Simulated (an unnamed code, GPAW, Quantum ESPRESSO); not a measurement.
# Angle-resolved view of monolayer VCl2O, part 3 of 3

How far below the vacuum do the levels of monolayer VCl2O lie, and where along the normal do they sit?

unnamed code, Quantum ESPRESSO 7.5 and GPAW 26.7.0; DFT, LDA+U, plane-wave PAW, default files, scalar-relativistic (the session's first sound run).

So far, ionisation potential, upper face (eV): step 3 (relaxation, LDA+U) 7.66; step 4 (bands by layer, LDA+U) 7.65; step 5 (with PBEsol, PBEsol+U) 7.55.

### 7. Quantum ESPRESSO: planar potential

pp.x writes the bare plus Hartree potential and average.x takes its planar mean, whose flat part in the vacuum is the vacuum level.

File pp.in:

```
&inputpp
  prefix = 'pes'
  outdir = './tmp'
  filplot = 'v.dat'
  plot_num = 11
/
```

File average.in:

```
1
v.dat
1.0
400
3
3.779
```

The run is started by

```console
OMP_NUM_THREADS=1 pp.x -in pp.in > pp.out
OMP_NUM_THREADS=1 average.x < average.in > average.out
```

Numbers from this step:

| Property | Result |
| --- | --- |
| ionisation potential, upper face | 7.635 eV |
| upper vacuum level less the lowest empty level (Kohn–Sham affinity) | 5.958 eV |
| ionisation potential, lower face | 7.635 eV |

From the valence-band maximum. The planar mean, electrostatic potential by z:

| z (Å) | planar mean, electrostatic potential (eV) |
| --- | --- |
| 0 | 7.64 |
| 1 | 7.64 |
| 2 | 7.63 |
| 3 | 7.63 |
| 4 | 7.63 |
| 5 | 7.63 |
| 6 | 7.44 |
| 7 | 1.61 |
| 8 | -1.32 |
| 9 | -12.9 |
| 10 | 0.798 |
| 11 | -5.40 |
| 12 | 7.07 |
| 13 | 7.62 |
| 14 | 7.63 |
| 15 | 7.64 |
| 16 | 7.64 |
| 17 | 7.63 |
| 18 | 7.63 |

### 8. Projected DOS and spectra

projwfc.x splits the states by atom and shell, which the spectra need, since each shell has its own cross section.

File projwfc.in:

```
&projwfc
  prefix = 'pes'
  outdir = './tmp'
  filpdos = 'pes'
  ngauss = 0
  degauss = 0.00882
  DeltaE = 0.05
  Emin = -33.15
  Emax = 8.85
/
```

The run is started by

```console
OMP_NUM_THREADS=1 mpirun -n 4 projwfc.x -in projwfc.in > projwfc.out
```

This step gave:

```
gap from the DOS mesh                          : 1.677 eV
share of occupied states in no projected shell : 0.0044 of the occupied states in the window
```

### 9. Quantum ESPRESSO: bands

The bands are solved at chosen points on the fixed potential, and their plane-wave coefficients give each state's share by layer.

File bands.in:

```
&control
  calculation = 'bands'
  prefix = 'pes'
  outdir = './tmp'
  pseudo_dir = './pp'
  verbosity = 'high'
/
&system
  ibrav = 0
  nat = 4
  ntyp = 3
  ecutwfc = 40.0
  ecutrho = 200.0
  occupations = 'smearing'
  nbnd = 25
  smearing = 'fd'
  degauss = 0.00147
  nspin = 2
  starting_magnetization(2) = 0.154
/
&electrons
  conv_thr = 2.4e-08
  mixing_beta = 0.3
  electron_maxstep = 120
  mixing_mode = 'local-TF'
  diago_full_acc = .true.
/
ATOMIC_SPECIES
Cl 35.4500 cl_lda_v1.4.uspp.F.UPF
V 50.9415 v_lda_v1.4.uspp.F.UPF
O 15.9990 o_lda_v1.2.uspp.F.UPF
CELL_PARAMETERS angstrom
 3.608407177 -0.000000000 0.000000000
 -0.000000000 3.358241353 -0.000000000
 0.000000000 -0.000000000 18.309677196
ATOMIC_POSITIONS crystal
Cl 0.498354268 -0.000000000 0.588799937
V 0.436742943 0.500000000 0.500000000
O 0.981863270 0.500000000 0.500000000
Cl 0.498354268 0.000000000 0.411200063
K_POINTS crystal
48
 0.50000000 0.00000000 0.00000000 1
 0.45833333 0.00000000 0.00000000 1
 0.41666667 0.00000000 0.00000000 1
 0.37500000 0.00000000 0.00000000 1
 0.33333333 0.00000000 0.00000000 1
 0.29166667 0.00000000 0.00000000 1
 ! [... 40 more points ...]
 0.50000000 0.08333333 0.00000000 1
 0.50000000 0.04166667 0.00000000 1
HUBBARD (ortho-atomic)
U V-3d 3.25
```

The run is started by

```console
OMP_NUM_THREADS=1 mpirun -n 4 pw.x -nk 4 -in bands.in > bands.out
```

A(k,E), total, spin up over k along the path and E. Zero: valence-band maximum.

Values in eV⁻¹, 12 rows by 16 columns, each cell a mean:
```
2.20 1.16 1.04 1.45 1.25 0.97 0.99 1.18 1.44 1.46 1.22 2.18 2.32 1.93 1.82 2.19
0.66 1.70 1.46 0.69 0.85 1.10 1.08 0.91 0.68 1.07 1.64 0.68 0.53 0.92 1.03 0.66
0.10 0.15 0.83 1.67 1.68 1.75 1.75 1.60 1.61 1.03 0.17 0.10 0.09 0.10 0.11 0.10
0.10 0.11 0.15 0.24 0.30 0.28 0.28 0.40 0.33 0.17 0.12 0.10 0.10 0.12 0.11 0.10
0.43 0.62 0.77 0.87 1.12 1.26 1.24 1.43 1.37 1.37 1.25 1.00 0.97 0.97 0.96 0.53
2.97 2.69 2.95 3.25 3.05 2.60 2.60 2.34 2.12 1.65 1.44 1.25 1.40 1.88 1.83 2.68
1.61 1.89 1.80 2.08 2.35 2.41 2.41 2.54 2.54 2.01 1.61 1.71 1.62 1.20 1.81 1.78
1.90 1.79 2.14 2.60 2.33 2.25 1.12 0.88 1.14 1.57 1.82 2.17 2.10 2.01 1.58 1.83
1.39 1.63 1.53 0.53 0.52 1.15 2.34 2.06 1.94 2.40 2.14 1.71 1.85 2.33 2.44 1.48
0.79 1.07 0.79 0.69 0.64 0.33 0.28 0.73 0.88 0.95 1.49 1.24 1.10 0.66 0.45 0.76
0.90 0.35 0.07 0.06 0.06 0.06 0.06 0.08 0.08 0.09 0.28 0.90 0.93 0.91 0.90 0.91
0.09 0.05 0.03 0.03 0.03 0.03 0.03 0.03 0.04 0.04 0.05 0.09 0.10 0.10 0.10 0.10
```
Columns: k along the path (Å⁻¹) from 0 to 3.61; rows upwards: E (eV) from -7.03 to 4.41.

Peaks of A(k,E) at the labelled points: for each region the eleven nearest the zero at most, each over 6 % of that point's highest, and the highest may be left out; weight and spread sum the levels within three half widths or 0.3 eV, so near peaks share levels. Peaks of the spectral function, the first 40 of 122 rows:

| point | weight on | E (eV) | A (1/eV) | weight near the peak | rms spread of levels (eV) |
| --- | --- | --- | --- | --- | --- |
| X | total | -5.56 | 3.38 | 2 | 0.083 |
| X | total | -4.12 | 5.894 | 3 | 0.056 |
| X | total | -3.34 | 2.874 | 1 | 0 |
| X | total | -2.76 | 4.715 | 3 | 0.184 |
| X | total | -2.16 | 7.366 | 4 | 0.112 |
| X | total | -1.26 | 5.474 | 4 | 0.18 |
| X | total | -0.9 | 6.316 | 7 | 0.287 |
| X | total | -0.58 | 6.431 | 5 | 0.166 |
| X | total | 3.02 | 2.527 | 1 | 0 |
| X | total | 3.74 | 5.42 | 3 | 0.085 |
| X | total | 4.5 | 4.91 | 3 | 0.113 |
| X | top | -4.1 | 1.047 | 0.531 | 0.056 |
| X | top | -3.34 | 0.674 | 0.264 | 0 |
| X | top | -2.14 | 2.434 | 1.327 | 0.105 |
| X | top | -1.26 | 1.76 | 1.41 | 0.18 |
| X | top | -0.9 | 2.177 | 2.21 | 0.283 |
| X | top | -0.56 | 1.852 | 1.568 | 0.174 |
| X | top | 3.02 | 0.292 | 0.112 | 0 |
| X | top | 3.62 | 0.621 | 0.279 | 0.041 |
| X | top | 4.3 | 0.548 | 0.253 | 0.062 |
| X | middle | -5.56 | 2.773 | 1.682 | 0.083 |
| X | middle | -4.1 | 1.826 | 0.917 | 0.057 |
| X | middle | -3.32 | 0.8 | 0.211 | 0 |
| X | middle | -2.78 | 3.233 | 1.782 | 0.111 |
| X | middle | -2.18 | 0.811 | 0.362 | 0.124 |
| X | middle | -1.26 | 0.331 | 0.154 | 0.18 |
| X | middle | -0.58 | 1.113 | 0.665 | 0.118 |
| X | middle | 3.02 | 0.988 | 0.366 | 0 |
| X | middle | 3.78 | 3.483 | 1.829 | 0.076 |
| Γ | total | -4.28 | 2.355 | 1 | 0 |
| Γ | total | -3.6 | 2.52 | 1 | 0 |
| Γ | total | -2.28 | 10.18 | 8 | 0.158 |
| Γ | total | -1.24 | 5.391 | 5 | 0.191 |
| Γ | total | -0.88 | 8.451 | 6 | 0.197 |
| Γ | total | 1.84 | 2.605 | 2 | 0.227 |
| Γ | total | 2.3 | 2.93 | 2 | 0.202 |
| Γ | total | 2.88 | 4.235 | 3 | 0.151 |
| Γ | total | 3.62 | 4.499 | 2 | 0.041 |
| Γ | total | 4.32 | 4.078 | 2 | 0.053 |
| Γ | top | -4.28 | 0.483 | 0.204 | 0 |

Levels are drawn here with a half width of 0.15 eV, so heights of A(k,E) don't compare between steps with other widths.

### 10. GPAW, plane waves

This step: DFT, LDA+U, PAW datasets of GPAW, plane waves, scalar-relativistic (GPAW 26.7.0).

GPAW, with its own PAW datasets and plane waves, is a further check on the main run's cell.

File run.py:

```python
import json
import numpy as np
from ase import Atoms
from ase.parallel import paropen
from gpaw import GPAW, PW, FermiDirac, Mixer, MixerDif, setup_paths

atoms = Atoms(['Cl', 'V', 'O', 'Cl'],
              cell=[[3.608407, -0.0, 0.0], [-0.0, 3.358241, -0.0], [0.0, -0.0, 18.309677]],
              scaled_positions=[[0.498354, -0.0, 0.5888], [0.436743, 0.5, 0.5], [0.981863, 0.5, 0.5], [0.498354, 0.0, 0.4112]],
              pbc=(True, True, True),
              magmoms=[0.0, 2.0, 0.0, 0.0])
params = dict(mode=PW(500),
              xc='LDA',
              kpts={'size': (8, 8, 1), 'gamma': True},
              occupations=FermiDirac(0.02),
              nbands=-8,
              maxiter=200,
              txt='gs.txt',
              mixer=MixerDif(0.05, 8, 80),
              setups={'V': ':d,3.25'})
atoms.calc = calc = GPAW(**params)
atoms.get_potential_energy()
ef = calc.get_fermi_level()
nk, ns = len(calc.get_ibz_k_points()), calc.get_number_of_spins()
out = dict(free=atoms.get_potential_energy(force_consistent=True), ef=ef, nel=calc.get_number_of_electrons(), cell=atoms.cell[:], frac=atoms.get_scaled_positions(wrap=False),
           eig=[[calc.get_eigenvalues(k, s) for k in range(nk)] for s in range(ns)], forces=atoms.get_forces(apply_constraint=False), moments=atoms.get_magnetic_moments())
out['v'] = calc.get_electrostatic_potential().mean(axis=(0, 1))
out['site_potential'] = calc.get_atomic_electrostatic_potentials()
dos = calc.dos(shift_fermi_level=False)
e = ef + np.arange(-30, 12, 0.05)
out['e'], out['dos'] = e - ef, dos.raw_dos(e, width=0.12)
kpts = [[0.5, 0.0, 0.0], [0.458333, 0.0, 0.0], [0.416667, 0.0, 0.0], [0.375, 0.0, 0.0], ..., [0.5, 0.041667, 0.0]]  # list cut here
bands = calc.fixed_density(kpts=kpts, symmetry='off', txt='bands.txt', convergence={'bands': -2})
out['band_e'] = [[bands.get_eigenvalues(k, s) for k in range(len(kpts))] for s in range(ns)]
bands.write('bands.gpw', mode='all')
with paropen('out.json', 'w') as f:
    json.dump(out, f, default=lambda a: a.tolist())
```

The run is started by

```console
OMP_NUM_THREADS=1 mpirun -n 4 gpaw python run.py > run.log
```

Numbers from this step:

```yaml
free_energy: -23.33 eV
fermi_energy: -3.515 eV
site_moments: -0.01, 1.066, -0.081, -0.01 μB
absolute_magnetization: 1.167 μB
gap_on_the_k_mesh: 2.013 eV
ionisation_potential_upper_face: 7.874 eV
upper_vacuum_level_less_the_lowest_empty_level_kohn_sham_affinity: 5.861 eV
ionisation_potential_lower_face: 7.874 eV
```

A(k,E), total, spin up over k along the path and E. Zero: valence-band maximum.

Ten even steps from '_' (0.02 eV⁻¹) to '@' (4.59 eV⁻¹), each cell a mean:
```
--..____..--..____________..::::--++==----==++==::::::::----
##@@%%==----******++==++++==::::--....::********%%%%########
____::++::____......::::..::::::____::++::__________....____
______..++==::......______......::====______________________
__________::======++****++==----==::________________________
______________........__..::----..__________________________
____________________________________________________________
____________________________________________________________
____________________________________________________________
--------==++++++**####**********##**++++++++++++==--==++++--
##############%%**==++##**++**++--==++--::::::::==**==----##
======**##**++++****==--==++++==--::..::----------==**++**==
::--==::..::--========++++++****++++++--::::------....====--
**++++******%%@@@@##++====------++++++##%%##**==....--====++
----::..::==--....==**::________..::__....::--==****==..----
______----::________..****++======++++--------==++++====..__
++****====::::::::------====------==****==------::++**++++++
::....--::........________..::--------==----------..____..::
____::..______________________________::::__________________
----..__________________________________..------------------
____________________________________________________________
____________________________________________________________
```
Columns: k along the path (Å⁻¹) from 0 to 3.61; rows upwards: E (eV) from -6.49 to 4.70.

Peaks of A(k,E) at the labelled points: for each region the eleven nearest the zero at most, each over 6 % of that point's highest, and the highest may be left out; weight and spread sum the levels within three half widths or 0.3 eV, so near peaks share levels. Peaks of the spectral function, the first 40 of 127 rows:

| point | weight on | E (eV) | A (1/eV) | weight near the peak | rms spread of levels (eV) |
| --- | --- | --- | --- | --- | --- |
| X | total | -3.91 | 6.71 | 3 | 0.085 |
| X | total | -3.15 | 3.64 | 1 | 0 |
| X | total | -2.49 | 5.7 | 2 | 0.051 |
| X | total | -1.91 | 9.846 | 4 | 0.092 |
| X | total | -1.03 | 7.286 | 2 | 0.013 |
| X | total | -0.67 | 10.41 | 3 | 0.008 |
| X | total | -0.27 | 7.015 | 2 | 0.01 |
| X | total | 3.27 | 3.371 | 1 | 0 |
| X | total | 4.19 | 7.198 | 3 | 0.072 |
| X | total | 4.71 | 4.448 | 3 | 0.125 |
| X | top | -3.91 | 1.24 | 0.581 | 0.087 |
| X | top | -3.15 | 0.957 | 0.276 | 0 |
| X | top | -1.91 | 3.548 | 1.432 | 0.089 |
| X | top | -1.03 | 2.443 | 0.672 | 0.013 |
| X | top | -0.67 | 3.582 | 1.04 | 0.009 |
| X | top | -0.27 | 2.221 | 0.629 | 0.01 |
| X | top | 3.27 | 0.603 | 0.179 | 0 |
| X | top | 4.07 | 1.163 | 0.375 | 0.039 |
| X | top | 4.71 | 1.049 | 0.356 | 0.082 |
| X | middle | -3.91 | 2.456 | 1.085 | 0.084 |
| X | middle | -3.13 | 0.981 | 0.237 | 0 |
| X | middle | -2.51 | 4.538 | 1.758 | 0.051 |
| X | middle | -2.11 | 0.883 | 0.361 | 0.099 |
| X | middle | -1.91 | 0.992 | 0.361 | 0.099 |
| X | middle | -1.03 | 0.531 | 0.126 | 0.013 |
| X | middle | -0.67 | 0.941 | 0.25 | 0.006 |
| X | middle | -0.27 | 1.523 | 0.46 | 0.01 |
| X | middle | 3.27 | 1.009 | 0.287 | 0 |
| X | middle | 4.21 | 4.904 | 1.805 | 0.057 |
| Γ | total | -3.41 | 3.449 | 1 | 0 |
| Γ | total | -2.25 | 11.01 | 6 | 0.119 |
| Γ | total | -2.03 | 11.49 | 8 | 0.167 |
| Γ | total | -0.97 | 7.172 | 3 | 0.088 |
| Γ | total | -0.65 | 8.457 | 5 | 0.185 |
| Γ | total | -0.39 | 7.737 | 5 | 0.193 |
| Γ | total | -0.13 | 5.701 | 4 | 0.168 |
| Γ | total | 2.19 | 3.517 | 1 | 0 |
| Γ | total | 2.65 | 3.837 | 1 | 0 |
| Γ | total | 3.07 | 6.121 | 2 | 0.039 |
| Γ | total | 3.41 | 4.056 | 1 | 0 |

From the valence-band maximum. The planar mean, electrostatic potential by z:

z (Å), planar mean, electrostatic potential (eV) and a bar from the least value:
```
        0        7.9 ##############################
        1        7.9 ##############################
        2        7.9 ##############################
        3        7.9 ##############################
        4        7.9 ##############################
        5        7.9 ##############################
        6        7.7 ##############################
        7        1.9 #####################
        8       -1.0 #################
        9      -13.0 
       10        1.1 ####################
       11       -5.9 ##########
       12        7.3 #############################
       13        7.9 ##############################
       14        7.9 ##############################
       15        7.9 ##############################
       16        7.9 ##############################
       17        7.9 ##############################
       18        7.9 ##############################
```

The DOS has structure finer than the step of the table below, so its rows give means over 1 eV, whole bins alone (the curve runs from -18.2 to 7.71 eV). Peaks (eV: height): -13.2: 8.53, -3.3: 6.22, -2.4: 5.91, -1.1: 5.80, -0.2: 8.22, 4.0: 5.41, 4.5: 4.21.

DOS against E, zero at the valence-band maximum; means over each step:

E (eV), DOS (states/eV/cell) and a bar:
```
      -17       0.74 #####
      -16       1.26 ########
      -15       0.00 
      -14       0.89 ######
      -13       3.11 #####################
      -12       0.00 
      -11       0.00 
      -10       0.00 
       -9       0.00 
       -8       0.00 
       -7       0.00 
       -6       0.01 
       -5       0.74 #####
       -4       2.40 ################
       -3       4.07 ###########################
       -2       4.48 ##############################
       -1       3.89 ##########################
        0       3.41 #######################
        1       0.00 
        2       0.27 ##
        3       1.84 ############
        4       3.70 #########################
        5       2.22 ###############
        6       0.87 ######
        7       0.29 ##
```

Levels are drawn here with a half width of 0.1 eV, so heights of A(k,E) don't compare between steps with other widths.

### 11. Cross-check between programs

Each program ran the same cell and functional with its own potentials and basis. Levels are from each run's zero of energy.

| quantity | unnamed code | QE | GPAW |
| --- | --- | --- | --- |
| ionisation potential, upper face (eV) | 7.65 | 7.63 | 7.87 |
| level at X (eV) | -0.89 | -0.90 | -1.02 |
| level at X (eV) | -0.69 | -0.69 | -0.69 |
| level at X (eV) | -0.55 | -0.56 | -0.67 |
| level at X (eV) | -0.52 | -0.53 | -0.67 |
| level at Γ (eV) | -0.67 | -0.68 | -0.65 |
| level at Γ (eV) | -0.60 | -0.61 | -0.64 |
| level at Γ (eV) | -0.36 | -0.37 | -0.36 |
| level at Γ (eV) | -0.17 | -0.18 | -0.14 |
| level at Y (eV) | -0.82 | -0.84 | -0.96 |
| level at Y (eV) | -0.28 | -0.28 | -0.37 |
| level at Y (eV) | -0.26 | -0.28 | -0.37 |
| level at Y (eV) | -0.23 | -0.22 | -0.37 |

### 12. Summary of results

| Item | Value |
| --- | --- |
| ionisation potential | 7.65 eV |
| electron affinity (Kohn–Sham) | 5.96 eV |

In words: The valence top of monolayer VCl2O lies 7.65 eV below the vacuum and the lowest empty level 5.96 eV. The gap on the path is indirect, from a point between Γ and Y to Y. At 21.2 eV the valence spectrum has its highest listed peaks within 10.8 eV at 0.5 eV (Cl 3p), 1.3 eV (Cl 3p), 2.4 eV (Cl 3p) and 3.5 eV (Cl 3p). At 1486.7 eV the valence spectrum has its highest listed peaks within 13 eV at 0.5 eV (Cl 3p), 1.3 eV (Cl 3p), 2.4 eV (Cl 3p) and 3.5 eV (Cl 3p), and the deeper Cl 3s line at 13.5 eV is higher still. The shell named is the one with most of the intensity, cross sections included, not always the one with most states there. In the main run, from 1486.7 eV towards hard X-rays the Cl 3s share grows by 29 points, as its cross section falls more slowly with photon energy than those of the shells it gains on. With PBEsol, the ionisation potential moves from 7.65 to 7.55 eV. The plane-wave programs agree on the ionisation potential, upper face to 0.24 eV. Over the 12 levels in this table, those of QE differ from the unnamed code's by 0.011 eV on average and 0.018 eV at most, matching each to the nearest level within 0.3 eV. Over the 12 levels in this table, those of GPAW differ from the unnamed code's by 0.081 eV on average and 0.146 eV at most, matching each to the nearest level within 0.3 eV. The state is magnetic, reached from one typed start. The structure comes from a computed Materials Project entry, not from a measurement. The affinity uses the Kohn–Sham gap, which is too small, so the true affinity is lower and the true ionisation potential usually higher.

[Logs are printed without paths, hosts, clocks, repeated set-up lines and the standing remarks that a program may print on its own settings, such as how far it seeks lower states.]

[Hosts, paths, dates, database ids (printed as entryN), source tags and the programs' standing remarks are cut or masked in the printed files.]

[Maps of the electrostatic potential energy from the unnamed code leave out the sawtooth potential of an applied field or a dipole correction, so their vacuum need not be flat; work functions include it.]
